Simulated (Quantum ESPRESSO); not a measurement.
# Collinear magnetic orders of MnPd with Quantum ESPRESSO, part 2 of 2

Aim: find out which collinear order of MnPd costs least.

Quantum ESPRESSO 7.5; LDA; plane waves with GBRV 1.5 LDA potentials, no spin-orbit coupling.

So far, absolute magnetization (μB): step 2 (start 1: ferro +) 4.42.

## Step 5: Start 4: antiferro q=(1/2,1/2,1/2) +−

This order needs a doubled cell of 4 atoms.

File pw.in:

```
&CONTROL
  calculation = 'scf'
  prefix = 'pwscf'
  outdir = './tmp'
  pseudo_dir = './pseudo'
  disk_io = 'nowf'
/
&SYSTEM
  ibrav = 0
  nat = 4
  ntyp = 3
  ecutwfc = 40
  ecutrho = 280
  nbnd = 41
  occupations = 'smearing'
  smearing = 'fd'
  degauss = 0.00999582
  nspin = 2
  starting_magnetization(1) = 0.2333
  starting_magnetization(2) = -0.2333
  starting_magnetization(3) = 0
/
&ELECTRONS
  conv_thr = 8d-09
  electron_maxstep = 150
  mixing_beta = 0.3
  diagonalization = 'paro'
/
ATOMIC_SPECIES
Mn1    54.9380 mn_lda_v1.5.uspp.F.UPF
Mn2    54.9380 mn_lda_v1.5.uspp.F.UPF
Pd    106.4200 pd_lda_v1.4.uspp.F.UPF
CELL_PARAMETERS bohr
  11.7545692291    0.0000000000    0.0000000000
   5.8772846145    5.8772846145    0.0000000000
   5.8772846145    0.0000000000    5.8772846145
ATOMIC_POSITIONS crystal
Mn1     0.0000000000    0.0000000000    0.0000000000
Mn2     0.5000000000    0.0000000000    0.0000000000
Pd      0.7500000000    0.5000000000    0.5000000000
Pd      0.2500000000    0.5000000000    0.5000000000
K_POINTS automatic
6 12 12 0 0 0
```

Launch:

```sh
$ OMP_NUM_THREADS=1 mpirun -n 2 pw.x -nk 2 -in pw.in > pw.out
```

The program printed:

```text
     [... lines left out ...]
Program PWSCF v.7.5 starts
     [... lines left out ...]
     number of atoms/cell      =            4
     [... lines left out ...]
     number of electrons       =        62.00
     number of Kohn-Sham states=           41
     kinetic-energy cutoff     =      40.0000  Ry
     charge density cutoff     =     280.0000  Ry
     scf convergence threshold =      8.0E-09
     [... lines left out ...]
     48 Sym. Ops., with inversion, found
     [... lines left out ...]
     number of k points=    44  Fermi-Dirac smearing, width (Ry)=  0.0100
     [... lines left out ...]
     iteration # 13     ecut=    40.00 Ry     beta= 0.30
     [... lines left out ...]
     Magnetic moment per site  (integrated on atomic sphere of radius R)
     atom   1 (R=0.179)  charge= 13.5067  magn=  3.7740
     atom   2 (R=0.179)  charge= 13.5067  magn= -3.7740
     atom   3 (R=0.179)  charge= 14.3199  magn=  0.0000
     atom   4 (R=0.179)  charge= 14.3199  magn=  0.0000
     [... lines left out ...]
     the Fermi energy is    16.2597 ev
!    total energy              =    -819.96311435 Ry
     estimated scf accuracy    <          5.6E-10 Ry
     smearing contrib. (-TS)   =      -0.01150422 Ry
     [... lines left out ...]
     total magnetization       =    -0.00 Bohr mag/cell
     absolute magnetization    =     8.03 Bohr mag/cell
     convergence has been achieved in  13 iterations
```

Elapsed: 2.4 min, on 2 MPI ranks of Arm Neoverse V2, shared host; peak memory 0.34 GiB; 4.8 min of CPU time.

Read from the output:

| Quantity | Value |
| --- | --- |
| smearing term TS | 0.1565 eV |
| magnetization | 0 μB |
| absolute magnetization | 8.03 μB |
| final state | antiferromagnetic |
| largest moment | 3.774 μB |

## Step 6: Start 5: no spin polarisation

File pw.in:

```
&CONTROL
  calculation = 'scf'
  prefix = 'pwscf'
  outdir = './tmp'
  pseudo_dir = './pseudo'
  disk_io = 'nowf'
/
&SYSTEM
  ibrav = 0
  nat = 2
  ntyp = 2
  ecutwfc = 40
  ecutrho = 280
  nbnd = 23
  occupations = 'smearing'
  smearing = 'fd'
  degauss = 0.00999582
/
&ELECTRONS
  conv_thr = 4d-09
  electron_maxstep = 150
  mixing_beta = 0.3
  diagonalization = 'paro'
/
ATOMIC_SPECIES
Mn     54.9380 mn_lda_v1.5.uspp.F.UPF
Pd    106.4200 pd_lda_v1.4.uspp.F.UPF
CELL_PARAMETERS bohr
   5.8772846145    0.0000000000    0.0000000000
   0.0000000000    5.8772846145    0.0000000000
   0.0000000000    0.0000000000    5.8772846145
ATOMIC_POSITIONS crystal
Mn      0.0000000000    0.0000000000    0.0000000000
Pd      0.5000000000    0.5000000000    0.5000000000
K_POINTS automatic
12 12 12 0 0 0
```

The program printed:

```text
     [... lines left out ...]
Program PWSCF v.7.5 starts
     [... lines left out ...]
     number of atoms/cell      =            2
     [... lines left out ...]
     number of electrons       =        31.00
     number of Kohn-Sham states=           23
     kinetic-energy cutoff     =      40.0000  Ry
     charge density cutoff     =     280.0000  Ry
     scf convergence threshold =      4.0E-09
     [... lines left out ...]
     48 Sym. Ops., with inversion, found
     [... lines left out ...]
     number of k points=    84  Fermi-Dirac smearing, width (Ry)=  0.0100
     [... lines left out ...]
     iteration # 13     ecut=    40.00 Ry     beta= 0.30
     [... lines left out ...]
     the Fermi energy is    15.7500 ev
!    total energy              =    -409.88645773 Ry
     estimated scf accuracy    <          1.8E-09 Ry
     smearing contrib. (-TS)   =      -0.02616407 Ry
     [... lines left out ...]
     convergence has been achieved in  13 iterations
```

Elapsed: 21 s, on 2 MPI ranks; peak memory 0.18 GiB.

Read from the output:

- smearing term TS: 0.3560 eV
- final state: non-magnetic (no spin polarisation)

## Step 7: The states side by side

An order is kept where moments of 0.15 μB or more survive with the typed signs; meshes match where a doubled cell samples the same k points as the first cell.

Orders:

```
                       start        final state  typed order kept  energy over the lowest (meV a seeded atom)  largest site moment (μB)  net moment (μB a cell of the first run)  mesh matched  CPU time (s)
                     ferro +      ferromagnetic               yes                                       70.08                     3.845                                     4.39           yes         81.91
    antiferro q=(0,0,1/2) +-  antiferromagnetic               yes                                       42.38                     3.796                                        0           yes         498.6
  antiferro q=(0,1/2,1/2) +-  antiferromagnetic               yes                                       29.27                     3.813                                        0           yes         603.1
antiferro q=(1/2,1/2,1/2) +-  antiferromagnetic               yes                                           0                     3.774                                        0           yes         287.2
        no spin polarisation       non-magnetic                 -                                        1294                         0                                        0           yes            42
```

## Step 8: Results

| Item | Value |
| --- | --- |
| lowest state found | antiferromagnetic (from antiferro q=(1/2,1/2,1/2) +-) |
| largest site moment | 3.77 μB |
| next state with moments | antiferromagnetic, 29.3 meV a seeded atom higher |
| state without moments | 1294 meV a seeded atom higher |

Forming the moments gains more than four times the spread of the orders, as local moments do. Only these 5 starts were compared; other wavevectors, canted and longer-period orders were not. Energies are free energies at an electronic temperature of 1580 K, which lowers moments and differences where the moments are itinerant.

[Logs and program files are shortened in this print: banners, set-up blocks, solver, clock and traceback lines can be left out without a mark of their own.]

[Logs are printed without paths, hosts, clocks, repeated set-up lines and the standing remarks that a program may print on its own settings, such as how far it seeks lower states.]

[Hosts, paths, dates, database ids (printed as entryN), source tags and the programs' standing remarks are cut or masked in the printed files.]

[Where a cell is said to come from a database of computed structures, the database is the Materials Project.]
